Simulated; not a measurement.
# V_Li-Cl_F (+1) in a 54-atom cell of LiF (Fm-3m), part 2 of 2

One charge state (+1) of a complex in LiF (Fm-3m), run in a cell of 54 host atoms with 1 site emptied and Cl put on another atom's site.

Plane-wave PAW DFT, PBEsol; relaxation and single points of a defect supercell at fixed charge in a uniform background.

So far: Set-up; Geometry, PBEsol.

### 3. Levels and charges at this geometry

Level of this step: plane-wave PAW DFT, PBEsol; single point of a charged defect supercell on the structure relaxed with PBEsol; PAW set soft_1.

The relaxed structure is kept and the sampling changed to a 2×2×2 shifted mesh. This run also reports how far each state near the gap is spread, and the spin density at the nuclei.

The sampling is now a 2×2×2 shifted mesh.

qp1_M2.point/input.yaml reads:

```yaml
crystal:
  checkpoint: "../qp1_M2.relax.run"
  host: checkpoint
total_charge: 1
basis:
  ecutwfc: 420
  xc_grid: 2
hamiltonian:
  xc: pbesol
  pseudopotentials: { kind: paw, paw: { folder: soft_1 }, xc_functional: pbe }
kpoints:
  mp_grid: { grid: [2, 2, 2], shift: [0.5, 0.5, 0.5] }
magnetization:
  spin_polarized: true
  initial_magnetization: 2
  spin_locking: { lock_magnetization: hard }
scf:
  occupations: { method: fermi_dirac, width: 0.01 }
  max_iter: 60
output:
  forces: true
  eigenvalues: true
  charged_corrections:
    epsilon: 2.09
    static_epsilon: 9.46
    defect_position: [0.583333, 0.583333, 0.416667]
  eigenstates: { localisation: true }
  populations: true
  efg: {}
checkpoint:
  read: "../qp1_M2.relax.run"
  write: "../qp1_M2.point.run"
  compress: false
  write_wavefunctions: false
  write_every: 100000
```

Command:

```sh
dft run input.yaml --threads 4 --pin off --max-ram 7536MiB --backend cpu --events-out ev --progress --plain --runs-dir out
```

Numbers of over 12 decimals in the logs are rounded to 6 here.

Log:

```text
[...]
crystal.checkpoint: the structure is that of <dir>, a `relax` run, at its step 12: its result, under pbesol at a charge of 1 e; 53 atoms read, 0 with a starting moment; crystal.structure_sha256 for this input is
[...]
Crystal: 53 atoms, lattice volume = 434.138 Å³
Basis set: ecut = 420 eV, 8441 PW (Γ), exchange–correlation on 120×120×120 points (8 copies of the dense FFT grid, shifted against one another)
Bands: 187, of which v1, the nominal top of the filled ones, is band 133 counted from 1 (132 counted from 0)
Symmetry: 1 space group operations
[...]
k-points: 4 of 8 (time reversal used)
[...]
Stability of the state it starts from, as read at its close in the collinear treatment: not read negative (Ritz values of 1 − χ₀K, real part plus size of imaginary part, from 1.1 to 1.1, by its mixing steps under no symmetry); [...]
Starting moments: Σ|m| = 2 μB on 53 of 53 sites; this step starts from the density that it was given
[...]
iter 1 solved again at ethr=9.44e-7 eV; its pass at ethr=3.10e-3 eV (dr2=2.51e-3 eV) is discarded
[...]
SCF iter   7: F=-27230.531690 eV  HF=-27230.531690 eV  |F-HF|=1.95e-9  |Δ(HF+E_count)|=   3.03e-8  Δρ=1.03e-6 (↑1.03e-6 ↓9.64e-7)  dr2=9.62e-9  dr2_m=9.13e-10  M=2.000 μB ∫|m|=2.095 μB  ethr=3.76e-11  ⟨swp⟩=11.1  Hψ=7792  notcnv=0
SCF 1 converged in 7 iterations: F = -27230.531690 eV  dr2 = 9.62e-9
[...]
SCF converged after 7 iterations
[...]
Magnetization: 2.0000 μB (134.0000 up, 132.0000 down)
Absolute magnetization: 2.0945 μB (∫|ρ↑−ρ↓|, with the PAW one-centre terms)
[...]
Per-site moments (μB) at R_I (Å): [(-3.0801442586313714e-5, 0.774869), (0.00529915, 0.812553), (4.6292738167122516e-5, 0.821923), [... 50 left out ...]
Free energy (F): -27230.531690 eV
[...]
Internal energy: -27230.531690 eV  (E = F + TS)
E sigma→0 (E₀):  -27230.531690 eV
Fermi energy:    2.458779 (↑ 5.904793, ↓ 2.442185) eV
[...]
--- Forces (eV/Å), atoms counted from 1 ---
  atom   1  Li    -0.00241562    -0.00274514     0.00694986
  atom   2  F     -0.00181967    -0.00080650     0.00106844
  [... 25 atoms left out ...]
  atom  28  Cl     0.01724012     0.01670472     0.00402948
  [... 3 atoms left out ...]
  atom  32  F      0.01052713    -0.00122585     0.00659988
  atom  33  Li     0.01127693     0.00237287     0.00053785
  atom  34  F     -0.01216996    -0.00639801     0.00274630
  atom  35  Li    -0.00385356    -0.00687087    -0.00629018
  [... 4 atoms left out ...]
  atom  40  F     -0.00269061    -0.00220314    -0.00137122
  [... 3 atoms left out ...]
  atom  44  F     -0.01486414     0.01024114     0.01030037
  atom  45  Li     0.00504050     0.01129794     0.00390259
  atom  46  F     -0.00612668    -0.02511170    -0.00077503
  atom  47  Li    -0.00708121    -0.00111821    -0.00990222
  [... 6 atoms left out ...]
  max |Σ_I F_I| component: 1.61e-5 eV/Å
--- PAW observables at the nuclei: V_zz in 10²¹ V/m², potentials from the cell's mean, atoms counted from 1 ---
  [... 54 lines on atoms farther from the defect left out ...]
  atom  28  Cl V_zz =   -31.178601   η = 0.0021   by run symmetry: allowed
            electrostatic potential = -1770.434564 V   contact ρ = 24212.023271 e/Å³   contact ρ_s (e/Å³): all electrons +0.331317, valence +0.912201
  [... 6 lines on atoms farther from the defect left out ...]
  atom  32  F  V_zz =    +7.895027   η = 0.0921   by run symmetry: allowed
[...]
atom  33  Li V_zz =    +0.100452   η = 0.0208   by run symmetry: allowed
[...]
atom  34  F  V_zz =    +7.581790   η = 0.0932   by run symmetry: allowed
[...]
atom  35  Li V_zz =    +0.100445   η = 0.0019   by run symmetry: allowed
[...]
atom  40  F  V_zz =    -0.779542   η = 0.8291   by run symmetry: allowed
[...]
atom  44  F  V_zz =    +7.900284   η = 0.0932   by run symmetry: allowed
[...]
atom  45  Li V_zz =    +0.100386   η = 0.0269   by run symmetry: allowed
[...]
atom  46  F  V_zz =    +7.579839   η = 0.0921   by run symmetry: allowed
[...]
atom  47  Li V_zz =    +0.100509   η = 0.0059   by run symmetry: allowed
[...]
--- Charged-cell corrections in eV (Makov–Payne, q = +1.000 e, ε = 2.090 of the electrons, 9.460 with the ions) ---
[...]
E_corr1          = +1.314032  (monopole, q²α_M/2εL)
  F Makov-Payne    = n/a  (the rows are of the electrons' constant alone; dft place-levels tells what screens the charge)
[...]
--- Band table (eV; the first three rows and the last of 8) ---
[...]
[... further k-points left out ...]
--- Löwdin populations: 53 sites ---
  site symbol       q [e]    m [muB]
     0     Li      2.2184     0.0001
     1      F      7.7149     0.0054
  [... 25 atoms left out ...]
    27     Cl      6.6386     1.1325
  [... 3 atoms left out ...]
    31      F      7.5839     0.2004
    32     Li      2.2263    -0.0003
    33      F      7.5885     0.1944
    34     Li      2.2263    -0.0002
  [... 4 atoms left out ...]
    39      F      7.7106     0.0091
  [... 3 atoms left out ...]
    43      F      7.5836     0.2008
    44     Li      2.2263    -0.0003
    45      F      7.5888     0.1941
    46     Li      2.2264    -0.0002
  [... 6 atoms left out ...]
  spilling = 0.005781 (of n_electrons = 266.000000)
```

Run time: 45 s. Hardware: 4 threads of Arm Neoverse V2, shared host; peak memory 1.9 GiB; 2.9 min of CPU time.

Reading the cycles: dr2 is the Hartree energy of the density residual (eV), the measure of convergence; HF is the Harris–Foulkes estimate of the energy, which meets the free energy F at convergence.

Under PBEsol at a 2×2×2 shifted mesh the largest force component on this structure is 0.03 eV/Å.

States next to the filling edge at the first k-point, on the run's own zero (eigenstates.tsv). The participation number counts the atoms that a state is spread over, of 53; bands count from 0.

```tsv
spin	band	energy (eV)	occupation	participation	largest share on	share
down	126	1.047	1.00	17.1	F12	0.12
down	127	1.056	1.00	19.3	F10	0.10
down	128	1.056	1.00	15.4	F22	0.12
down	129	1.151	1.00	10.3	F50	0.22
down	130	1.190	1.00	12.1	F50	0.21
down	131	1.827	1.00	4.0	Cl28	0.46
down	132	2.994	0.00	3.3	Cl28	0.51
down	133	3.037	0.00	3.4	Cl28	0.50
down	134	9.960	0.00	17.0	Li29	0.15
down	135	11.170	0.00	40.7	Li29	0.07
down	136	11.626	0.00	42.0	F26	0.04
up	128	1.047	1.00	9.7	F10	0.17
up	129	1.136	1.00	9.0	F50	0.24
up	130	1.143	1.00	18.8	F50	0.11
up	131	1.465	1.00	4.3	Cl28	0.35
up	132	1.852	1.00	4.1	Cl28	0.44
up	133	1.919	1.00	4.4	Cl28	0.42
up	134	9.869	0.00	16.2	Li29	0.16
up	135	11.137	0.00	42.0	Li29	0.07
up	136	11.574	0.00	39.7	Cl28	0.05
up	137	11.876	0.00	45.7	F30	0.04
up	138	11.895	0.00	34.5	Cl28	0.07
```

Under PBEsol at the first k-point of a 2×2×2 shifted mesh, the highest filled state is spin up, spread over 4 of 53 atoms, and the lowest empty one, 1.08 eV above it, is spin down, spread over 3 of 53 atoms.

Valence electrons by atom (Löwdin), nearest atoms first, with the excess over far atoms of the same element, which can also hold differences between inequivalent host sites (the log counts sites from 0):

```tsv
atom	distance from the centre (Å)	electrons	excess
Cl28	0.33	6.639	-
F44	2.38	7.584	-0.134
F32	2.38	7.584	-0.134
F34	2.39	7.589	-0.129
F46	2.39	7.589	-0.129
Li33	2.47	2.226	0.008
Li47	2.47	2.226	0.008
Li45	2.47	2.226	0.008
```

The largest moments in the atoms' spheres: Cl28 0.87, F44 0.19, F32 0.19, F34 0.19, F46 0.19, F40 0.01 μB.

Contact couplings A = (2/3) μ0 ge μB gN μN ρs / (2S h), for each element's most abundant magnetic isotope:

```tsv
atom	isotope	distance from the centre (Å)	contact spin density (e/Å³)	A (MHz)
F44	19F	2.38	0.580	180.8
F32	19F	2.38	0.576	179.4
F34	19F	2.39	0.556	173.3
F46	19F	2.39	0.552	172.1
Cl28	35Cl	0.33	0.331	10.8
F50	19F	3.08	-0.0168	-5.2
F30	19F	2.97	0.0125	3.9
F40	19F	2.97	0.0123	3.8
F16	19F	2.97	0.0123	3.8
F26	19F	2.97	0.0117	3.7
```

From the caveats of place-levels on the PBEsol run of this state at a 2×2×2 shifted mesh, each cut to its opening words:

- charge +1 (2 μB): its alignment with the host at atomic sites is doubtful: the cell is too small to show whether the defect's potential has decayed: take a larger one
- charge +1 (2 μB): the far atoms show a dipole or second moment of the defect's charge, for which the correction takes or leaves out 2.423 eV: further moments aren't read, and [...]

### 4. What came out

| Quantity | Value |
| --- | --- |
| charge | +1 |
| total moment | 2.00 μB, locked in the input |
| energy over the lowest state of this charge, uncorrected | 0.39 eV |
| energy gained in the first finished relaxation of this state as set up | 3.08 eV, from the randomly displaced start |
| largest displacement from the ideal sites | 1.33 Å |
| atoms nearest to the centre | Cl 0.33, F 2.38, F 2.38, F 2.39, F 2.39, Li 2.47, Li 2.47, Li 2.47, Li 2.47 Å |
| correction by place-levels, image charge and alignment (PBEsol) | 0.42 eV |
| highest filled state at the first k-point | spin up, spread over 4 of 53 atoms |
| lowest empty state at the first k-point | 1.08 eV above it, spin down, spread over 3 of 53 atoms |
| largest moment in an atom's sphere | 0.87 μB on Cl28 |
| largest contact hyperfine coupling | 181 MHz (19F, F44) |

**Reading.** At charge +1 the cell relaxes by 3.08 eV from its start (a figure that depends in part on that start) in its first finished relaxation; after the last one (PBEsol) atoms stand up to 1.33 Å from the ideal sites; at the first k-point the highest filled state is spread over 4 of 53 atoms and the lowest empty one lies 1.08 eV above it. place-levels (PBEsol) holds charge +1 at 0 μB (lowest) and 2 μB (0.40 eV over the lowest), and puts (+1/0) at 1.31 eV above the valence top, with a gap of 9.06 eV. Another run of this charge, with another spin or start, lies 0.39 eV lower under PBEsol at a 2×2×2 shifted mesh, so this is not the ground state. The energy fell by 3.078 eV from the randomly displaced start; against the sites as typed, Cl28 ends farthest off, by 1.33 Å, once the mean shift is taken out. Keep in mind: the images are only 8.5 Å apart; PBEsol makes the gap too small and tends to spread out bound carriers.

[Logs are printed without paths, hosts, clocks, repeated set-up lines and the standing remarks that a program may print on its own settings, such as how far it seeks lower states.]

[Hosts, paths, dates, database ids (printed as entryN), source tags and the programs' standing remarks are cut or masked in the printed files.]

[A defect's name tells the site on which it was built; relaxed atoms can leave that site.]

[For some hosts the program warned that the k-mesh of the response run may be too coarse for force constants and the static dielectric constant; such warnings are not shown here.]
